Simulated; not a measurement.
# How the geometry moves the gap of Cs2InAgCl6 (Fm-3m), part 2 of 2

How far does the choice of cell move the gap? The case is Cs2InAgCl6 (Fm-3m).

LDA, HSE06 and G0W0, plane waves, PAW. Known limits of the many-body steps: not at the basis limit; d shell near the gap, gap tends to lie low; no spin-orbit coupling; coarse k mesh.

So far. Step 2 (LDA bands at the given cell): The gap is direct, at Γ. Step 4 (LDA at the relaxed cell): The gap is direct, at Γ.

In doubt: one-shot GW on d or f shells is unsure (steps 6, 7), so the values of those runs are not to be relied on.

### Step 5. HSE06 at the relaxed cell

HSE06 mixes in a quarter of exact exchange at short range. Exchange couples all pairs of k points, which makes a full band path dear, so levels are read on the mesh and at chosen points.

This step: DFT, HSE06, plane waves, PAW.

The input, input.yaml:

```yaml
crystal:
  lattice:
    - [0.0, 5.0965274189, 5.0965274189]
    - [5.0965274189, 0.0, 5.0965274189]
    - [5.0965274189, 5.0965274189, 0.0]
  atoms:
    - { symbol: Cs, position: [0.25, 0.25, 0.25] }
    - { symbol: Cs, position: [0.75, 0.75, 0.75] }
    - { symbol: In, position: [0.0, 0.0, 0.0] }
    - { symbol: Ag, position: [0.5, 0.5, 0.5] }
    - { symbol: Cl, position: [0.754401552, 0.245598448, 0.245598448] }
    - { symbol: Cl, position: [0.245598448, 0.754401552, 0.245598448] }
    - { symbol: Cl, position: [0.245598448, 0.754401552, 0.754401552] }
    - { symbol: Cl, position: [0.754401552, 0.245598448, 0.754401552] }
    - { symbol: Cl, position: [0.245598448, 0.245598448, 0.754401552] }
    - { symbol: Cl, position: [0.754401552, 0.754401552, 0.245598448] }
kpoints:
  mp_grid: { grid: [4, 4, 4] }
  band_path:
    path:
      - [0.0, 0.0, 0.0]
      - [0.5, 0.0, 0.5]
      - [0.625, 0.25, 0.625]
      - [0.375, 0.375, 0.75]
      - [0.5, 0.5, 0.5]
      - [0.5, 0.25, 0.75]
    npoints: 1
hamiltonian:
  xc: hse06
scf:
  occupations: { method: fixed }
  n_extra_bands: 7
output:
  eigenvalues: true
```

The run is started by

```console
> dft run input.yaml --threads 3 --pin off --max-ram 92160MiB --backend cuda --events-out ev --progress --plain --runs-dir out --devices 1 --max-vram 13GiB
```

Numbers of over 12 decimals in the logs are rounded to 6 here.

Output:

```text
[...]
GPUs: using 1 of 1 available (devices: 1).
[...]
davidson cushion auto → on  (no smearing: the cushion is to keep the highest requested band from converging to the state above it; pin scf.eigensolver.cushion to override)
[...]
GPU FFT provider: cuFFT
GPU libraries: cuBLAS 13.8.2, cuFFT 12.4.0, cuSOLVER 12.3.4
Crystal: 10 atoms, lattice volume = 264.760 Å³
Basis set: ecut = 420 eV, 5065 PW (Γ)
[...]
Fermi energy:    4.490498 eV
[...]
--- Band table (eV; the first three rows and the last of 8) ---
  k-point 0: bands = [... 42 lower, 3.0656, 3.0656, 4.4905, 4.4905, 6.6687, 10.7498, 10.7498, 10.7498, ... 3 higher]
  k-point 1: bands = [... 42 lower, 2.8781, 2.9462, 4.1095, 4.1095, 7.4433, 10.6435, 11.3180, 11.3180, ... 3 higher]
  k-point 2: bands = [... 42 lower, 2.8604, 2.8604, 3.7587, 3.7587, 8.4597, 9.9894, 12.0886, 12.0886, ... 3 higher]
  k-point 7: bands = [... 42 lower, 2.9026, 3.0018, 3.4038, 3.9399, 9.4068, 11.1414, 12.5356, 12.5356, ... 3 higher]
[key lines of the parts left out:]
Free energy (F): -31042.210691 eV
```

Wall time 58 s (1 × NVIDIA H100 80GB HBM3 (shared by 6 runs) with 3 threads of AMD EPYC 7R13 (Zen 3), shared host); peak memory 1.7 GiB; 1.7 min of CPU time.

This step gave:

| Item | Value |
| --- | --- |
| gap | 2.178 eV |
| valence top at | Γ |
| conduction bottom at | Γ |
| least direct gap | 2.178 eV |

The gap stands +1.58 eV against LDA.

### Step 6. G0W0 at the relaxed cell

G0W0 replaces the xc potential by the self-energy, built once from these orbitals. Only a window of levels is corrected, while the sums run over the empty bands that the input names.

This step: G0W0 on LDA, plane waves, PAW.

input.yaml: that of step 5 with these lines changed.

```diff
@@ -17,18 +17,12 @@
 kpoints:
-  mp_grid: { grid: [4, 4, 4] }
-  band_path:
-    path:
-      - [0.0, 0.0, 0.0]
-      - [0.5, 0.0, 0.5]
-      - [0.625, 0.25, 0.625]
-      - [0.375, 0.375, 0.75]
-      - [0.5, 0.5, 0.5]
-      - [0.5, 0.25, 0.75]
-    npoints: 1
+  mp_grid: { grid: [2, 2, 2] }
 hamiltonian:
-  xc: hse06
+  xc: lda
 scf:
   occupations: { method: fixed }
-  n_extra_bands: 7
-output:
-  eigenvalues: true
+gw:
+  n_empty_bands: 462
+  ecut_chi: 84
+  qp_bands: [v3, c3]
+  qp_kpoints: band_edges
+  screening: { model: contour_deformation }
```

Output:

```text
GPUs: using 1 of 1 available (devices: 1).
[...]
GPU FFT provider: cuFFT
GPU libraries: cuBLAS 13.8.2, cuFFT 12.4.0, cuSOLVER 12.3.4
Crystal: 10 atoms, lattice volume = 264.760 Å³
Basis set: ecut = 420 eV, 5065 PW (Γ)
Bands: 56, of which v1, the nominal top of the filled ones, is band 46 counted from 1 (45 counted from 0)
Symmetry: 48 space group operations
[...]
k-points: 3 of 8
[...]
1    45      4.4308   -28.2894     3.9628   -23.7544  0.7403     3.8509     3.8587  root
[...]
2    46      5.0951   -28.8028     3.6833   -24.6273  0.7499     4.5971     4.6029  root
     2    47      8.5007   -14.7736    -3.4661   -19.3265  0.8078     9.6482     9.5875  root
     2    48     11.0457   -10.9980    -4.9376   -17.1063  0.7437    12.2293    12.2163  root
     2    49     11.1114    -7.6931    -4.4669   -13.2221  0.7783    12.2022    12.1736  root
[key lines of the parts left out:]
SCF converged after 8 iterations
Free energy (F): -30203.359662 eV
Fermi energy:    5.100441 eV
```

Elapsed: 12 s, on 1 × NVIDIA H100 80GB HBM3 (shared by 6 runs) with 3 threads; peak memory 1.4 GiB; 10 s of CPU time.

This step gave:

* bands summed: 508
* RPA ε∞ on this mesh (eigenvalues): 4.940, 4.940, 4.940
* plane waves in the screening matrix: 459
* G0W0 gap on the mesh: 2.097 eV
* k of the valence top: 0, 0, 0
* k of the conduction bottom: 0, 0, 0
* starting gap on the mesh: 0.5631 eV
* least direct G0W0 gap on the computed points: 2.097 eV

The gap on the mesh goes from 0.56 eV to 2.10 eV, a correction of +1.53 eV. Between the two edge states, bare exchange in place of the xc potential would open the gap by 8.99 eV, and correlation takes back 7.46 eV. The start differs from the 0.60 eV found before because the density comes from another mesh.

### Step 7. G0W0 at the given cell

The input, input.yaml:

```yaml
crystal:
  lattice:
    - [0.0, 5.2345, 5.2345]
    - [5.2345, 0.0, 5.2345]
    - [5.2345, 5.2345, 0.0]
  atoms:
    - { symbol: Cs, position: [0.25, 0.25, 0.25] }
    - { symbol: Cs, position: [0.75, 0.75, 0.75] }
    - { symbol: In, position: [0.0, 0.0, 0.0] }
    - { symbol: Ag, position: [0.5, 0.5, 0.5] }
    - { symbol: Cl, position: [0.76021, 0.23979, 0.23979] }
    - { symbol: Cl, position: [0.23979, 0.76021, 0.23979] }
    - { symbol: Cl, position: [0.23979, 0.76021, 0.76021] }
    - { symbol: Cl, position: [0.76021, 0.23979, 0.76021] }
    - { symbol: Cl, position: [0.23979, 0.23979, 0.76021] }
    - { symbol: Cl, position: [0.76021, 0.76021, 0.23979] }
kpoints:
  mp_grid: { grid: [2, 2, 2] }
hamiltonian:
  xc: lda
scf:
  occupations: { method: fixed }
gw:
  n_empty_bands: 501
  ecut_chi: 84
  qp_bands: [v3, c3]
  qp_kpoints: band_edges
  screening: { model: contour_deformation }
```

Output:

```text
GPUs: using 1 of 1 available (devices: 1).
[...]
GPU FFT provider: cuFFT
GPU libraries: cuBLAS 13.8.2, cuFFT 12.4.0, cuSOLVER 12.3.4
Crystal: 10 atoms, lattice volume = 286.850 Å³
Basis set: ecut = 420 eV, 5601 PW (Γ)
Bands: 56, of which v1, the nominal top of the filled ones, is band 46 counted from 1 (45 counted from 0)
Symmetry: 48 space group operations
[...]
k-points: 3 of 8
[...]
1    45      3.3152   -27.8048     3.9390   -23.1501  0.7396     2.5838     2.5996  root
[...]
2    46      3.8780   -28.4642     3.6729   -24.1714  0.7479     3.2478     3.2580  root
     2    47      7.3409   -13.6975    -3.5255   -18.3301  0.7698     8.4533     8.4480  root
     2    48      9.3126   -10.9479    -4.7312   -16.8495  0.7628    10.5466    10.4831  root
     2    49     10.1160    -5.5394    -3.8112   -10.3511  0.8115    11.1397    11.1165  root
[key lines of the parts left out:]
SCF converged after 8 iterations
Free energy (F): -30203.185192 eV
Fermi energy:    3.881655 eV
```

The job ended after 14 s (1 × NVIDIA H100 80GB HBM3 (shared by 6 runs) with 3 threads; peak memory 1.5 GiB; 9.5 s of CPU time).

Numbers from this step:

```
bands summed                                 : 547
RPA ε∞ on this mesh (eigenvalues)            : 4.300, 4.300, 4.300
plane waves in the screening matrix          : 531
G0W0 gap on the mesh                         : 2.555 eV
k of the valence top                         : 0, -0.5, -0.5
k of the conduction bottom                   : 0, 0, 0
starting gap on the mesh                     : 0.8817 eV
least direct G0W0 gap on the computed points : 2.556 eV
```

The gap on the mesh goes from 0.88 eV to 2.56 eV, a correction of +1.67 eV. Between the two edge states, bare exchange in place of the xc potential would open the gap by 9.07 eV, and correlation takes back 7.40 eV.

### Step 8. Together

G0W0 rows are gaps on the mesh, lowered by the amount that the mesh misses the start's edges, a rough step that assumes the same correction there.

```csv
level,given cell (eV),relaxed cell (eV),change (eV)
LDA,0.90,0.60,−0.30
HSE06,-,2.18,-
G0W0@LDA,2.56,2.10,−0.46
```

### Step 9. Results

```json
{
 "volume change": "−7.7 %",
 "LDA, given cell": "0.90 eV",
 "LDA, relaxed cell": "0.60 eV",
 "HSE06, relaxed cell": "2.18 eV",
 "G0W0@LDA, relaxed cell": "2.10 eV",
 "G0W0@LDA, given cell": "2.56 eV",
 "known limits": "not at the basis limit; d shell near the gap, gap tends to lie low; no spin-orbit coupling; coarse k mesh"
}
```

What this shows: Relaxation changes the volume by −7.7 % and the gap by −0.30 eV (LDA) and −0.46 eV (G0W0@LDA). Bands and cutoff are finite, so the gap is not at the basis limit. The miss can reach some tenths of an eV and take either sign; the mesh is an error of its own. The 2×2×2 mesh is coarse for this cell (its supercell is 15 Å along the shortest edge). The RPA ε∞ on it, from the LDA start, is 4.30; such meshes misread the long-range screening, most where the gap is narrow. A d shell, filled or nearly so, lies near the gap. One-shot GW converges very slowly in bands there, not always from below, and on a semilocal start the gap tends to come out low; starts rich in exact exchange can overshoot instead. The many-body steps are scalar-relativistic: spin-orbit coupling is not in them.

[Paths, hosts, dates, memory and timing lines, banners, echoed tables and standing remarks are left out of the program output.]

[Logs are printed without paths, hosts, clocks, repeated set-up lines and the standing remarks that a program may print on its own settings, such as how far it seeks lower states.]

[Runs of the session that timed out or met a known fault of the program may be left out.]

[Cells called generated may have been cut or substituted from an entry of the Crystallography Open Database or the Materials Project.]

[Hosts, paths, dates, database ids (printed as entryN), source tags and the programs' standing remarks are cut or masked in the printed files.]
